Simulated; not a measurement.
## CaO (Lime, Fm-3m): ε∞ across the axis, mean against strain, fitted and tested on a withheld row

System: CaO (Lime, Fm-3m), 1 O and 1 Ca in the cell. From the study “CaO (Lime, Fm-3m) under biaxial strain in the (001) plane”.

Method: DFT PBE, scalar-relativistic, plane waves, PAW; PAW set soft_1. Settings shared by all rows: cutoff 420 eV, 8×8×8 k-mesh. Only the zone centre was solved, so an instability at another wavevector cannot show here.

Stress is positive in compression; energies are extrapolated to zero smearing, and E0 is that at rest; the axis is the normal of the plane; the edges not held and the atoms are relaxed in each cell.

Results; the value marked ? is withheld:

```csv
strain (%),"ε∞ across the axis, mean"
-4,3.8303
-3,3.8182
-2,3.8067
-1,3.7970
0,3.7870
1,?
2,3.7697
3,3.7626
4,3.7565
```

Choose a law, fit it, and give the withheld ε∞ across the axis, mean (strain = 1 %).

**Law.** No simple law fixes how ε∞ follows the strain; it is smooth while the state stays the same, so a cubic is fitted. In symbols, ε∞ = c0 + c1 x + c2 x² + c3 x³, x in %.

**Fit.** Least squares on 8 rows gives c0 = 3.78688, c1 = -0.0093349, c2 = 4.0116e-4 and c3 = 7.1212e-6.

```csv
strain (%),computed,fit,computed − fit
-4,3.8303,3.83018,0.00012
-3,3.8182,3.81830,-0.00010
-2,3.8067,3.80710,-0.00040
-1,3.7970,3.79661,0.00039
0,3.7870,3.78688,0.00012
2,3.7697,3.76987,-0.00017
3,3.7626,3.76268,-0.00008
4,3.7565,3.75641,0.00009
```

At zero strain ε∞ changes by -0.247 % for each percent of strain.

**Prediction.** At strain = 1 % the law predicts 3.77795. The computed value is 3.7779, within one unit of its last digit of the prediction. The row lies between fitted rows, so this is an interpolation. The miss is of the size of the rounding of the printed values.

Wall times in the study that this comes from, which may hold more runs than are used here (PBE, CaO, 2 atoms, k-mesh 8×8×8, cutoff 420 eV), all on 4 threads of Arm Neoverse V1, shared host:

| run | runs | wall time |
| --- | --- | --- |
| cell relaxation | 10 | 0.92 to 2.9 s each |
| DFPT phonons | 9 | 6.7 to 18 s each |

[Logs are printed without paths, hosts, clocks, repeated set-up lines and the standing remarks that a program may print on its own settings, such as how far it seeks lower states.]

[Hosts, paths, dates, database ids (printed as entryN), source tags and the programs' standing remarks are cut or masked in the printed files.]
